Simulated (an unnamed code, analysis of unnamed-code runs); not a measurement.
# Charge state −2 of Cu_La in LaNbO4 (C2/c), part 2 of 2

One charge state (−2) of a substitutional impurity in LaNbO4 (C2/c), run in a cell of 144 host atoms with 1 La taken out and 1 Cu put in.

unnamed code; plane-wave PAW DFT, LDA+U (3 eV); relaxation and single points of a defect supercell at fixed charge in a uniform background.

So far: Set-up; Relaxing the atoms, LDA+U (3 eV).

## Step 2: Relaxing the atoms, LDA+U (3 eV) (continued)

Level of this step: plane-wave PAW DFT, LDA+U; relaxation of all atoms of a defect supercell at fixed charge in a uniform background (unnamed code).

Relaxation path:

```
step  energy less that of the first step (eV)  largest force component (eV/Å)
   1                                   0.0000                          3.9257
   2                                  -2.8329                          1.5113
   3                                  -3.6824                          0.5098
   4                                  -3.8641                          0.4603
   5                                  -4.0043                          0.3798
   6                                  -4.1057                          0.3628
   7                                  -4.1922                          0.1936
   8                                  -4.2468                          0.1559
   9                                  -4.2533                          0.1245
  10                                  -4.2605                          0.0153
  11                                  -4.2605                          0.0152
  12                                  -4.2606                          0.0208
  13                                  -4.2608                          0.0046
  14                                  -4.2608                          0.0046
```

The atoms that moved most (Å, from the sites as typed, ahead of the random displacement):

```
 atom      dx      dy      dz  length
Cu121   0.000  -0.799   0.000   0.799
 O127  -0.158   0.094  -0.031   0.186
 O128   0.158   0.094   0.031   0.186
 O126  -0.090   0.072  -0.053   0.127
 O137   0.090   0.072   0.053   0.127
  O94   0.111   0.026   0.031   0.118
  O57  -0.111   0.026  -0.030   0.118
 Nb87   0.111  -0.007  -0.016   0.112
```

The largest force component ends at 0.0046 eV/Å, within the tolerance of 0.01 eV/Å. The energy fell by 4.26 eV, counted from the randomly displaced start.

Neighbours of Cu121 at the end:

| atom | distance (Å) |
| --- | --- |
| O132 | 2.022 |
| O143 | 2.022 |
| O94 | 2.135 |
| O57 | 2.135 |
| O137 | 2.999 |
| O126 | 2.999 |
| La62 | 3.291 |
| La86 | 3.291 |
| O128 | 3.328 |
| O127 | 3.328 |

## Step 3: Levels and charges at this geometry

This run also reports how far each state near the gap is spread.

Contents of qm2.point/input.yaml:

```yaml
crystal:
  checkpoint: "../qm2.relax_smeared.run"
  host: checkpoint
total_charge: -2
basis:
  ecutwfc: 420
  xc_grid: 2
hamiltonian:
  xc: lda
  hubbard: { sites: [{ species: Cu, l: d, u_eff: 3.0 }] }
kpoints:
  mp_grid: { grid: [1, 1, 1] }
scf:
  occupations: { method: fermi_dirac, width: 0.01 }
  max_iter: 60
output:
  forces: true
  eigenvalues: true
  charged_corrections:
    epsilon: [[5.2, 0.0, -0.27], [0.0, 4.83, 0.0], [-0.27, 0.0, 5.0]]
    static_epsilon: [[26.35, 0.0, -8.57], [0.0, 15.08, 0.0], [-8.57, 0.0, 22.95]]
    defect_position: [0.815726, 0.684274, 0.583333]
  eigenstates: { localisation: true }
  populations: true
  band_densities: [{ bands: [v1, v1] }, { bands: [c1, c1] }]
  write_density: true
  write_potential: true
  volumetric_format: npy
checkpoint:
  write: "../qm2.point.run"
  compress: false
  write_wavefunctions: false
  write_every: 100000
```

Launch:

```bash
> dft run input.yaml --threads 4 --pin off --max-ram 15073MiB --backend cpu --events-out ev --progress --plain --runs-dir out
```

Numbers of over 12 decimals in the logs are rounded to 6 here.

The program printed:

```text
[...]
crystal.checkpoint: the structure is that of <dir>, a `relax` run, at its step 14: its result, under lda at a charge of -2 e; 144 atoms read, 0 with a starting moment; no density is read with it (checkpoint.read); crystal.structure_sha256 for this input is
[...]
Crystal: 144 atoms, lattice volume = 1897.733 Å³
Basis set: ecut = 420 eV, 37073 PW (Γ), exchange–correlation on 180×180×216 points (8 copies of the dense FFT grid, shifted against one another)
Bands: 725, of which v1, the nominal top of the filled ones, is band 581 counted from 1 (580 counted from 0)
Symmetry: 1 space group operations
[...]
k-points: 1
[...]
SCF iter   1: F=—  HF=-306481.442929 eV  |F-HF|=—  |Δ(HF+E_count)|=         —  Δρ=7.43e-2  dr2=2.35e2  ethr=3.10e-3  ⟨swp⟩=5.0  Hψ=2410  notcnv=0
[...]
SCF iter  16: F=-306423.578352 eV  HF=-306423.578352 eV  |F-HF|=1.59e-8  |Δ(HF+E_count)|=   2.33e-8  Δρ=1.03e-6  dr2=2.94e-8  ethr=8.61e-12  ⟨swp⟩=25.0  Hψ=7802  notcnv=0
SCF 1 converged in 16 iterations: F = -306423.578352 eV  dr2 = 2.94e-8
[...]
SCF converged after 16 iterations
Free energy (F): -306423.578352 eV
[...]
Internal energy: -306423.578352 eV  (E = F + TS)
E sigma→0 (E₀):  -306423.578352 eV
Fermi energy:    11.881419 eV
[...]
--- Forces (eV/Å), atoms counted from 1 ---
  atom   1  La     0.00008823     0.00134947    -0.00140890
  atom   2  La    -0.00177746     0.00098558    -0.00105802
  [... 54 atoms left out ...]
  atom  57  O     -0.00077268    -0.00077794    -0.00007246
  [... 29 atoms left out ...]
  atom  87  Nb     0.00002953     0.00043484     0.00253039
  [... 6 atoms left out ...]
  atom  94  O     -0.00068717     0.00009151    -0.00084954
  [... 26 atoms left out ...]
  atom 121  Cu    -0.00004785     0.00122177     0.00021827
  [... 4 atoms left out ...]
  atom 126  O      0.00100475     0.00013069    -0.00043862
  atom 127  O     -0.00012289    -0.00076006    -0.00025602
  atom 128  O      0.00106079    -0.00128769    -0.00239611
  [... 3 atoms left out ...]
  atom 132  O      0.00043371    -0.00115715    -0.00130841
  [... 4 atoms left out ...]
  atom 137  O      0.00031442     0.00057008     0.00069769
  [... 5 atoms left out ...]
  atom 143  O      0.00004705    -0.00040254     0.00115461
  [... 1 atom left out ...]
  max |Σ_I F_I| component: 5.85e-5 eV/Å
[...]
F Makov-Payne    = n/a  (the rows are of the electrons' constant alone; dft place-levels tells what screens the charge)
[...]
--- Band table (eV) ---
[...]
Occupation matrices written to <dir>
--- Löwdin populations: 144 sites ---
  site symbol       q [e]
     0     La     10.1575
     1     La     10.1614
  [... 54 atoms left out ...]
    56      O      6.5549
  [... 29 atoms left out ...]
    86     Nb     11.5539
  [... 6 atoms left out ...]
    93      O      6.5549
  [... 26 atoms left out ...]
   120     Cu     18.2221
  [... 4 atoms left out ...]
   125      O      6.5809
   126      O      6.5631
   127      O      6.5632
  [... 3 atoms left out ...]
   131      O      6.5473
  [... 4 atoms left out ...]
   136      O      6.5810
  [... 5 atoms left out ...]
   142      O      6.5473
  [... 1 atom left out ...]
  spilling = 0.003897 (of n_electrons = 1162.000000)
--- Band densities, each state counted as filled ---
  window                                       electrons  max residual (eV)  cut levels
  bands: [v1, v1]                               2.000000             3.2e-9           0
  bands: [c1, c1]                               2.000000             2.5e-4           0
```

The job ended after 2.2 min (4 threads of Arm Neoverse V1, shared host; peak memory 3.8 GiB; 8.5 min of CPU time).

In the SCF lines HF is the Harris–Foulkes energy and dr2 the Hartree energy of the density residual, in eV; the loop may stop once dr2 is under the threshold and the program's other checks hold. Hψ counts applications of the Hamiltonian.

From eigenstates.tsv, first k-point; energies on the run's zero. The participation number counts the atoms that a state is spread over, of 144; bands count from 0.

```csv
spin,band,energy (eV),occupation,participation,largest share on,share
both,575,9.213,2.00,72.1,O60,0.04
both,576,9.839,2.00,1.5,Cu121,0.81
both,577,9.919,2.00,1.5,Cu121,0.81
both,578,10.021,2.00,1.7,Cu121,0.77
both,579,10.417,2.00,1.8,Cu121,0.75
both,580,10.967,2.00,2.0,Cu121,0.69
both,581,12.796,0.00,62.3,Nb16,0.03
both,582,12.869,0.00,44.9,Nb28,0.05
both,583,12.873,0.00,38.7,Nb40,0.06
both,584,13.072,0.00,35.8,Nb123,0.11
both,585,13.130,0.00,40.2,Nb16,0.07
```

Under LDA+U (3 eV) at the zone centre alone, the highest filled state is spread over 2 of 144 atoms, and the lowest empty one, 1.83 eV above it, is spread over 62 of 144 atoms.

Löwdin populations of the atoms near the centre, and their excess over far atoms of the same element, which can also hold differences between inequivalent host sites (the log counts sites from 0):

| atom | distance from the centre (Å) | electrons | excess |
| --- | --- | --- | --- |
| Cu121 | 0.80 | 18.222 | - |
| O94 | 2.28 | 6.555 | 0.015 |
| O57 | 2.28 | 6.555 | 0.015 |
| O132 | 2.53 | 6.547 | 0.007 |
| O143 | 2.53 | 6.547 | 0.007 |
| O126 | 2.53 | 6.581 | 0.041 |
| O137 | 2.54 | 6.581 | 0.041 |
| O127 | 2.71 | 6.563 | 0.023 |

Smooth density of the highest filled band in the ab plane at fractional z = 0.583, through the centre, with atoms of La and Nb and O and Cu within 0.45 Å of it.

Ten steps, logarithmic in the rise over the least value, from '0' (0.0 Å⁻³) to '9' (3.4 Å⁻³), each cell a mean:
```
11110000000000000000000000000000000000
00000000000000000000000000000000000000
01110000000000000000000000000000000000
01100000000000000000000000000000000000
10000000000000000000000000000000000012
20000000000000000000000000000000000013
00000000000000000000000000000000034200
00000000000000000000000000000002786300
00000000000000000000000000000048971000
00000000000000000000000000000256400000
00000000000000000000000000111011000000
00000000000000000000000000132000000000
00000000000000000001100111110000000000
00000000000000000000101111000000000000
00000000000000000000000000000000000000
00000000000000000000000000000000000000
00000000000000000000000000000000000000
00000000000000000000000000000000000000
00000000000000000000000000000000000000
00000000000000000000000000000000000000
00000000000000000000000000000000000000
00000000000000000000000000000000000000
00000000000000000000000000000000000000
01000000000000000000000000000000000000
```
Columns run along a (13.3 Å), rows up along b (13.3 Å). Atoms in or near the plane, at fractional coordinates: La at (0.32, 0.19), Nb at (0.05, 0.45), O at (0.10, 0.14), O at (0.36, 0.40), O at (0.03, 0.32), O at (0.18, 0.47), La at (0.32, 0.68), Nb at (0.04, 0.94), O at (0.10, 0.63), O at (0.37, 0.90), O at (0.02, 0.81), O at (0.17, 0.97), La at (0.82, 0.18), Nb at (0.56, 0.46) and more.

Smooth density of the lowest empty band in the ab plane at fractional z = 0.583, through the centre, with atoms of La and Nb and O and Cu within 0.45 Å of it.

Ten steps, logarithmic in the rise over the least value, from '0' (-0.01 × 1e-2 Å⁻³) to '9' (1.18 × 1e-2 Å⁻³), each cell a mean:
```
77874234333332344677899633664322224567
88886311122223565568998631222212445567
54453211111256654435666421111137862344
12211111112576212212322111111146631121
45321111124553111146631111111122211233
33321112345542321245432111111111111232
23221233455434322333321232211112212212
22214544443444554433214775211125675322
22234421122346654432225873111137873222
23443111221355544333454211111145422222
45542111112344333334565322333122222233
77751113443333222346787401332223222345
89995236543332233345798403553332223456
89986312333223554315887522332221134455
56664211111245642112565311111114433331
23221111113453111112221111111245411111
65311111234542111135311111112344211112
54321123455542211233222111234553212113
33321244566433223333322134455543321233
33213554443444555443321576544344455443
22466321123357765433335654212335665433
23454211111356654433456521122235554332
33321111112445443344565421112234443333
54210124433343333457775211564433333344
```
Columns run along a (13.3 Å), rows up along b (13.3 Å). Atoms in or near the plane, at fractional coordinates: La at (0.32, 0.19), Nb at (0.05, 0.45), O at (0.10, 0.14), O at (0.36, 0.40), O at (0.03, 0.32), O at (0.18, 0.47), La at (0.32, 0.68), Nb at (0.04, 0.94), O at (0.10, 0.63), O at (0.37, 0.90), O at (0.02, 0.81), O at (0.17, 0.97), La at (0.82, 0.18), Nb at (0.56, 0.46) and more.

Electrostatic potential energy in the ab plane at fractional z = 0.583, through the centre, with atoms of La and Nb and O and Cu within 0.45 Å of it. With pseudopotentials it is smooth inside the atoms' cores, unlike the true potential.

Ten even steps from '0' (-46 eV) to '9' (16 eV), each cell a mean:
```
20004743699999999972000364359999999987
00016889999996569840001688999998534873
22479999999941269863357999999995236874
56899999999855799986589999999998789987
24899999999998899842389999999999999984
58999999998765678866899999999999999974
99999999985232268999999999999999877899
99975479852462379999997569999984213799
99731379742224789999952259999841115899
99866899876678999999964699999864469999
99888999889999999999987889878999999999
75335764379999999997521366335999999999
20003643599999999973000165458999999997
00016889999986579851001589999999656884
33579999999841279875457999999994126886
65899999999855799986579999999986579998
24899999999998899843489999999999889984
68999999998755678877899999999876567886
99999999985222268999999999998522226899
99974369852462379999997547985246237999
99731489742224799999973137975222479999
99867899876678999999986689987667899999
99989999899999999999988899988999999999
86446864479999999997533577436999999999
```
Columns run along a (13.3 Å; values clipped at the 3rd and 97th percentile), rows up along b (13.3 Å). Atoms in or near the plane, at fractional coordinates: La at (0.32, 0.19), Nb at (0.05, 0.45), O at (0.10, 0.14), O at (0.36, 0.40), O at (0.03, 0.32), O at (0.18, 0.47), La at (0.32, 0.68), Nb at (0.04, 0.94), O at (0.10, 0.63), O at (0.37, 0.90), O at (0.02, 0.81), O at (0.17, 0.97), La at (0.82, 0.18), Nb at (0.56, 0.46) and more.

From the caveats of place-levels on the LDA+U (3 eV) run of this state at the zone centre alone, each cut to its opening words:

- charge −2: it parts from the run at its places by a charge that spreads by about 2.4 Å along one vector (1.7 Å or more is wide), by its potential at epsilon [[5.2, 0, [...]
- charge −2: its only k-point is the zone centre, where a defect's energies can be off by tenths of an eV or more
- charge −2: its displacements don't fall off away from the defect: farther atoms stand 0.014 Å off the host's places

## Step 4: Outcome

- charge: −2
- total moment: none, the run has no spin polarisation
- energy gained in the first finished relaxation of this state as set up: 4.26 eV, from the randomly displaced start
- largest displacement from the ideal sites: 0.80 Å
- neighbours of Cu121: O 2.02, O 2.02, O 2.14, O 2.14, O 3.00, O 3.00 Å
- move of Cu121 off its site: 0.80 Å
- highest filled state at the first k-point: spread over 2 of 144 atoms
- lowest empty state at the first k-point: 1.83 eV above it, spread over 62 of 144 atoms

In words: At charge −2 the cell relaxes by 4.26 eV from its start (a figure that depends in part on that start) in its first finished relaxation; after the last one (LDA+U (3 eV)) atoms stand up to 0.80 Å from the ideal sites; at the first k-point the highest filled state is spread over 2 of 144 atoms and the lowest empty one lies 1.83 eV above it. place-levels (LDA+U) holds charge −2 at 0 μB. The energy fell by 4.261 eV from the randomly displaced start; against the sites as typed, Cu121 ends farthest off, by 0.80 Å. Cu121 ends 0.80 Å from where it was put, so the defect's name tells the start alone. Against a neutral run at the same places, place-levels reads the difference in charge as wide (2.44 Å where it is widest against the cell, wide from 1.71 Å); the carrier so read can be that of either run. What this leaves open: sampling at the zone centre alone can move energies of charged and open-shell states by tenths of an eV or more in cells of this size; the impurity's levels and spin depend on the U chosen (Cu d 3.0 eV); spin–orbit coupling, which can matter with heavy atoms, is left out.

[Logs are printed without paths, hosts, clocks, repeated set-up lines and the standing remarks that a program may print on its own settings, such as how far it seeks lower states.]

[Hosts, paths, dates, database ids (printed as entryN), source tags and the programs' standing remarks are cut or masked in the printed files.]

[A defect's name tells the site on which it was built; relaxed atoms can leave that site.]

[For some hosts the program warned that the k-mesh of the response run may be too coarse for force constants and the static dielectric constant; such warnings are not shown here.]
